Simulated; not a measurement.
### Doping Pd (Fm-3m) with electrons and holes

It takes space group Fm-3m (No. 225, cubic). The conventional cell has a = 3.945 Å, b = 3.945 Å, c = 3.945 Å, α = 90.00°, β = 90.00°, γ = 90.00°. Nearest to Pd lie 12 Pd at 2.79 Å.

```
Pd
1.0
     0.00000    1.97227    1.97227
     1.97227    0.00000    1.97227
     1.97227    1.97227    0.00000
Pd
1
Direct
  0.00000 0.00000 0.00000
```

```
method                                          : DFT PBE, scalar-relativistic, plane waves, PAW; PAW set soft_1
program                                         : unnamed code
settings of one run                             : cutoff 420 eV, 12×12×12 k-mesh, Methfessel-Paxton occupations, smearing width 0.2 eV, 20×20×20 scattering mesh, 4×4×4 q-mesh, PAW set soft 1
cost                                            : 11 runs, 17 min in all on 8 threads of Intel Xeon Platinum 8375C at 2.90GHz (Ice Lake), shared host (the runs of this entry)
notes                                           : The cell is held at the neutral lattice, and the background stands in for dopants, which would also scatter. In the run quoted no mode is imaginary at the wavevectors of the 4×4×4 mesh; wavevectors off that mesh are interpolated. Only scattering by harmonic phonons counts; impurities, grain boundaries and thermal expansion are left out.
run                                             : PBE, q 4×4×4, k 12×12×12, scattering 20×20×20
coupling constant λ                             : 0.361
log mean phonon energy ħω_log                   : 12.4 meV
states at the Fermi level                       : 1.36 states/eV/spin/cell
resistivity at 300 K                            : 9.62 μΩ cm
Drude plasma energy                             : 7.14 eV
resistivity times mean free path                : 4.31 × 10⁻¹⁶ Ω m²
Hall coefficient at 300 K                       : -2.9 × 10⁻¹¹ m³/C
change between its two finest scattering meshes : λ 4 %, resistivity at 300 K 5 %
time of that run                                : 1.8 min
-0.2 electrons a cell: N(E_F), λ, ρ(300 K)      : 1.69 states/eV a spin, 0.481, 11.1 μΩ cm
-0.15 electrons a cell: N(E_F), λ, ρ(300 K)     : 1.66 states/eV a spin, 0.460, 10.8 μΩ cm
-0.1 electrons a cell: N(E_F), λ, ρ(300 K)      : 1.51 states/eV a spin, 0.422, 10.4 μΩ cm
-0.05 electrons a cell: N(E_F), λ, ρ(300 K)     : 1.55 states/eV a spin, 0.401, 10.1 μΩ cm
+0 electrons a cell: N(E_F), λ, ρ(300 K)        : 1.36 states/eV a spin, 0.361, 9.62 μΩ cm
+0.05 electrons a cell: N(E_F), λ, ρ(300 K)     : 1.25 states/eV a spin, 0.329, 9.08 μΩ cm
+0.1 electrons a cell: N(E_F), λ, ρ(300 K)      : 1.14 states/eV a spin, 0.302, 8.47 μΩ cm
+0.15 electrons a cell: N(E_F), λ, ρ(300 K)     : 1.07 states/eV a spin, 0.289, 7.82 μΩ cm
+0.2 electrons a cell: N(E_F), λ, ρ(300 K)      : 0.935 states/eV a spin, 0.265, 7.11 μΩ cm
```

Over the 9 runs that ended, ρ(300 K) of Pd (Fm-3m) spans 7.11 to 11.1 μΩ cm and λ 0.265 to 0.481; the run with 0.2 electrons added a cell on a uniform background lies farthest from the median resistivity of 9.62 (-26 %). The Sommerfeld coefficient follows from γ = (π²/3) k_B² N(E_F)(1 + λ) with both spins counted, 8.74 with the factor and 6.42 without (mJ/(mol K²), run with q 4×4×4, k 12×12×12, scattering 20×20×20).

[Logs are printed without paths, hosts, clocks, repeated set-up lines and the standing remarks that a program may print on its own settings, such as how far it seeks lower states.]

[Hosts, paths, dates, database ids (printed as entryN), source tags and the programs' standing remarks are cut or masked in the printed files.]
